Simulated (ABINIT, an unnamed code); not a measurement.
# AlCl3 (C2/m): bands and cutoff in G0W0 with ABINIT, part 2 of 2

Aim: raise bands and screening cutoff together for AlCl3 (C2/m) and follow gap.

ABINIT 10.8.3; PBEsol and many-body steps on it, plane waves. Known limits of the many-body steps: not at the basis limit; coarse k mesh.

So far. Step 3 (Screening, 2×2×2 mesh, 89 bands, screening to 76.2 eV): Local fields lower ε∞ by 21 %. On a Γ-centred mesh this coarse the value itself is usually too large, while a short band sum pulls it down. Step 4 (89 bands, 76.2 eV): The gap on the mesh goes from 5.15 eV to 7.91 eV, a correction of +2.76 eV.

### Step 6. 239 bands, 141.5 eV

This step: G0W0 on PBEsol, plane waves, norm-conserving pseudopotentials.

Input file run.abi:

```
acell 3*1.0 Angstrom
rprim 
  2.957000000000 -5.117000000000 0.000000000000
  2.957000000000 5.117000000000 0.000000000000
  -1.925331082300 0.000000000000 5.838750227900
ntypat 2
znucl 13 17
natom 8
typat 1 1 2 2 2 2 2 2
xred 
  0.833800000000 0.166200000000 0.000000000000
  0.166200000000 0.833800000000 0.000000000000
  0.069510000000 0.426890000000 0.775200000000
  0.573110000000 0.930490000000 0.224800000000
  0.930490000000 0.573110000000 0.224800000000
  0.426890000000 0.069510000000 0.775200000000
  0.214700000000 0.214700000000 0.226300000000
  0.785300000000 0.785300000000 0.773700000000
pp_dirpath "pseudos"
pseudos "Al.upf, Cl.upf"
ecut 25
ngkpt 2 2 2
nshiftk 1
shiftk 0 0 0
kptopt 1
chksymbreak 0
istwfk *1
occopt 1
irdwfk 1
optdriver 4
nband 239
gwcalctyp 0
ecutsigx 25
symsigma 1
nkptgw 3
kptgw 
  0.5000000000 0.5000000000 0.0000000000
  0.5000000000 0.0000000000 0.5000000000
  0.0000000000 0.0000000000 0.0000000000
bdgw 
  23 26
  23 26
  23 26
ecuteps 5.2
irdscr 1
ppmodel 1
indata_prefix "in"
outdata_prefix "out"
tmpdata_prefix "tmp"
```

Command:

```
$ OMP_NUM_THREADS=1 mpirun -n 4 abinit run.abi > log
```

Numbers of over 12 decimals in the logs are rounded to 6 here.

Log:

```text
.Version 10.8.3 of ABINIT. v10.8.2 released Aug 2026.

 Symmetries : space group C2/m (# 12); Bravais mC (1-face-center monocl.)
[... echo of the input left out ...]
== DATASET  1 ==================================================================
-   mpi_nproc: 4, omp_nthreads: 1 (-1 if OMP is not activated)

--- !DatasetInfo
iteration_state: {dtset: 1, }
dimensions: {natom: 8, nkpt: 6, mband: 239, nsppol: 1, nspinor: 1, nspden: 1, mpw: 7136, }
cutoff_energies: {ecut:  25.0, pawecutdg:  -1.0, }
electrons: {nelect:   4.80000000E+01, charge:   0.00000000E+00, occopt:   1.00000000E+00, tsmear:   1.00000000E-02, }

 SIGMA: Calculation of the GW corrections

 Based on a program developped by R.W. Godby, V. Olevano, G. Onida, and L. Reining.
 Incorporated in ABINIT by V. Olevano, G.-M. Rignanese, and M. Torrent.
.Using double precision arithmetic ; gwpc =  8

[... cell and pseudopotentials left out ...]
--------------------------------------------------------------------------------

 ==== K-mesh for the wavefunctions ====
 Number of points in the irreducible wedge :     6
[... list of points left out ...]
 Together with  4 symmetry operations and time-reversal symmetry
 yields     8 points in the full Brillouin Zone.

 ==== Q-mesh for screening function ====
 Number of points in the irreducible wedge :     6
[... list of points left out ...]
 Together with  4 symmetry operations and time-reversal symmetry
 yields     8 points in the full Brillouin Zone.

 vcoul_init : cutoff-mode = AUXILIARY_FUNCTION
 q-points for optical limit:   1
     1)      0.000010    0.000020    0.000030
 setmesh: FFT mesh size selected  =    45x   45x   50
          total number of points  =       101250

 Number of electrons calculated from density =   48.0000; Expected =   48.0000
[...]
number of plane-waves for wavefunctions          7133
 number of bands                                   239
 number of q-points in IBZ                           6
 number of frequencies                               2
 number of real frequencies                          1
 number of imag frequencies                          1

 matrix elements of self-energy operator (all in [eV])

 Perturbative Calculation

--- !SelfEnergy_ee
iteration_state: {dtset: 1, }
kpoint     : [   0.500,    0.500,    0.000, ]
spin       : 1
KS_gap     :    5.229
QP_gap     :    7.922
Delta_QP_KS:    2.693
data: !SigmaeeData |
     Band     E0 <VxcDFT>   SigX SigC(E0)      Z dSigC/dE  Sig(E)    E-E0       E
       23   0.539 -14.505 -18.603   2.381   0.806  -0.241 -15.889  -1.385  -0.846
       24   0.897 -14.768 -18.800   2.361   0.806  -0.240 -16.116  -1.348  -0.451
       25   6.126 -10.787  -6.132  -3.050   0.838  -0.193  -9.442   1.345   7.471
[...]
--- !SelfEnergy_ee
iteration_state: {dtset: 1, }
kpoint     : [   0.500,    0.000,    0.500, ]
spin       : 1
KS_gap     :    5.340
QP_gap     :    8.048
Delta_QP_KS:    2.708
data: !SigmaeeData |
     Band     E0 <VxcDFT>   SigX SigC(E0)      Z dSigC/dE  Sig(E)    E-E0       E
[...]
--- !SelfEnergy_ee
iteration_state: {dtset: 1, }
kpoint     : [   0.000,    0.000,    0.000, ]
spin       : 1
KS_gap     :    5.552
QP_gap     :    8.108
Delta_QP_KS:    2.556
data: !SigmaeeData |
     Band     E0 <VxcDFT>   SigX SigC(E0)      Z dSigC/dE  Sig(E)    E-E0       E
[...]
25   6.262 -10.660  -5.908  -3.304   0.839  -0.191  -9.445   1.216   7.478
       26   6.389 -11.203  -6.350  -3.129   0.834  -0.199  -9.765   1.439   7.827

== END DATASET(S) ==============================================================
================================================================================

 -outvars: echo values of variables after computation  --------
           etotal      0.0000000000E+00
            nband         239
             nkpt           6
          spgroup          12
 [... the other variables as echoed above ...]

 Calculation completed.
```

This step gave:

```
G0W0 gap on the points computed              : 7.842 eV
starting gap on the mesh                     : 5.152 eV
k of the valence top                         : 0.5, 0.5, 0
k of the conduction bottom                   : 0.5, 0, 0.5
Z at the valence top                         : 0.806
Z at the conduction bottom                   : 0.839
least direct G0W0 gap on the computed points : 7.922 eV
```

Against G0W0 in ABINIT (2×2×2 mesh, 89 bands, screening to 76.2 eV, Godby-Needs plasmon pole), the gap moves by −0.072 eV.

### Step 7. Screening, 2×2×2 mesh, 551 bands, screening to 217.7 eV

This step: RPA screening on PBEsol, plane waves, norm-conserving pseudopotentials.

Changes to run.abi since step 6:

```diff
@@ -29,19 +29,8 @@
 irdwfk 1
-optdriver 4
-nband 239
-gwcalctyp 0
-ecutsigx 25
-symsigma 1
-nkptgw 3
-kptgw 
-  0.5000000000 0.5000000000 0.0000000000
-  0.5000000000 0.0000000000 0.5000000000
-  0.0000000000 0.0000000000 0.0000000000
-bdgw 
-  23 26
-  23 26
-  23 26
-ecuteps 5.2
-irdscr 1
-ppmodel 1
+optdriver 3
+nband 551
+ecuteps 8
+inclvkb 2
+awtr 1
+symchi 1
 indata_prefix "in"
```

Log:

```text
.Version 10.8.3 of ABINIT. v10.8.2 released Aug 2026.

 Symmetries : space group C2/m (# 12); Bravais mC (1-face-center monocl.)
[... echo of the input left out ...]
== DATASET  1 ==================================================================
-   mpi_nproc: 4, omp_nthreads: 1 (-1 if OMP is not activated)

--- !DatasetInfo
iteration_state: {dtset: 1, }
dimensions: {natom: 8, nkpt: 6, mband: 551, nsppol: 1, nspinor: 1, nspden: 1, mpw: 7136, }
cutoff_energies: {ecut:  25.0, pawecutdg:  -1.0, }
[...]
--------------------------------------------------------------------------------
[... chi0 elements left out ...]
 For q-point:  0.000010 0.000020 0.000030
  dielectric constant =   2.9116
  dielectric constant without local fields =   3.6684

  Average fulfillment of the sum rule on Im[epsilon] for q-point    1 :     84.42  [%]
[... wings left out ...]
  q-point number  2        q = ( 0.500000, 0.000000, 0.000000) [r.l.u.]
--------------------------------------------------------------------------------
[... chi0 elements left out ...]
  Average fulfillment of the sum rule on Im[epsilon] for q-point    2 :     85.48  [%]

 [... 4 further q-points ...]
```

This step gave:

- ε∞ with local fields, on this mesh, along the program's q direction: 2.912
- the same without local fields: 3.668
- plasma frequency: 19.35 eV
- plane waves in the screening matrix: 1289

### Step 8. 551 bands, 217.7 eV

This step: G0W0 on PBEsol, plane waves, norm-conserving pseudopotentials.

Changes to run.abi since step 7:

```diff
@@ -29,8 +29,19 @@
 irdwfk 1
-optdriver 3
+optdriver 4
 nband 551
+gwcalctyp 0
+ecutsigx 25
+symsigma 1
+nkptgw 3
+kptgw 
+  0.5000000000 0.5000000000 0.0000000000
+  0.5000000000 0.0000000000 0.5000000000
+  0.0000000000 0.0000000000 0.0000000000
+bdgw 
+  23 26
+  23 26
+  23 26
 ecuteps 8
-inclvkb 2
-awtr 1
-symchi 1
+irdscr 1
+ppmodel 1
 indata_prefix "in"
```

Log:

```text
.Version 10.8.3 of ABINIT. v10.8.2 released Aug 2026.

 Symmetries : space group C2/m (# 12); Bravais mC (1-face-center monocl.)
[... echo of the input left out ...]
== DATASET  1 ==================================================================
-   mpi_nproc: 4, omp_nthreads: 1 (-1 if OMP is not activated)

--- !DatasetInfo
iteration_state: {dtset: 1, }
dimensions: {natom: 8, nkpt: 6, mband: 551, nsppol: 1, nspinor: 1, nspden: 1, mpw: 7136, }
cutoff_energies: {ecut:  25.0, pawecutdg:  -1.0, }
[...]
Band     E0 <VxcDFT>   SigX SigC(E0)      Z dSigC/dE  Sig(E)    E-E0       E
[...]
25   6.262 -10.660  -5.908  -3.553   0.837  -0.195  -9.657   1.004   7.266
       26   6.389 -11.203  -6.350  -3.391   0.832  -0.202  -9.986   1.217   7.606

== END DATASET(S) ==============================================================
================================================================================

 -outvars: echo values of variables after computation  --------
           etotal      0.0000000000E+00
            nband         551
             nkpt           6
          spgroup          12
 [... the other variables as echoed above ...]

 Calculation completed.
```

Numbers from this step:

```
G0W0 gap on the points computed              : 7.915 eV
starting gap on the mesh                     : 5.152 eV
k of the valence top                         : 0.5, 0.5, 0
k of the conduction bottom                   : 0.5, 0, 0.5
least direct G0W0 gap on the computed points : 7.993 eV
```

Against G0W0 in ABINIT (2×2×2 mesh, 239 bands, screening to 141.5 eV, Godby-Needs plasmon pole), the gap moves by +0.073 eV.

### Step 9. The runs together

```csv
run,mesh,bands,screening cutoff (eV),DFT gap (eV),gap on the mesh (eV),direct (eV),ε∞ used
"89 bands, 76.2 eV",2×2×2,89,76.2,5.152,7.914,8.003,2.90
"239 bands, 141.5 eV",2×2×2,239,141.5,5.152,7.842,7.922,2.91
"551 bands, 217.7 eV",2×2×2,551,217.7,5.152,7.915,7.993,2.91
```

### Step 10. Results

| Item | Value |
| --- | --- |
| 89 bands, 76.2 eV | 7.914 eV |
| 239 bands, 141.5 eV | 7.842 eV |
| 551 bands, 217.7 eV | 7.915 eV |
| known limits | not at the basis limit; coarse k mesh |

In words: From the first rung to the last the gap moves by +0.001 eV. The gap turns back along the series, so no limit is drawn from it. In the G0W0 runs levels were corrected at 3 k points alone, so a gap called «on the mesh» is the least over those, and an edge elsewhere would be missed. The 2×2×2 mesh is coarse for this cell, which bears on the long-range parts of exchange and screening.

[Paths, hosts, dates, memory and timing lines, banners, echoed tables and standing remarks are left out of the program output.]

[Logs are printed without paths, hosts, clocks, repeated set-up lines and the standing remarks that a program may print on its own settings, such as how far it seeks lower states.]

[Runs of the session that timed out or met a known fault of the program may be left out.]

[Hosts, paths, dates, database ids (printed as entryN), source tags and the programs' standing remarks are cut or masked in the printed files.]

[G0W0 gaps are taken among the corrected bands and points alone; a level outside them can change the order at an edge.]

[Where the unnamed code stands beside ABINIT at settings called matched, ABINIT's density can come from a denser mesh and the files from another edition; pairs whose starting gaps differed by over 0.03 eV were left out, so agreement reads better than it is.]
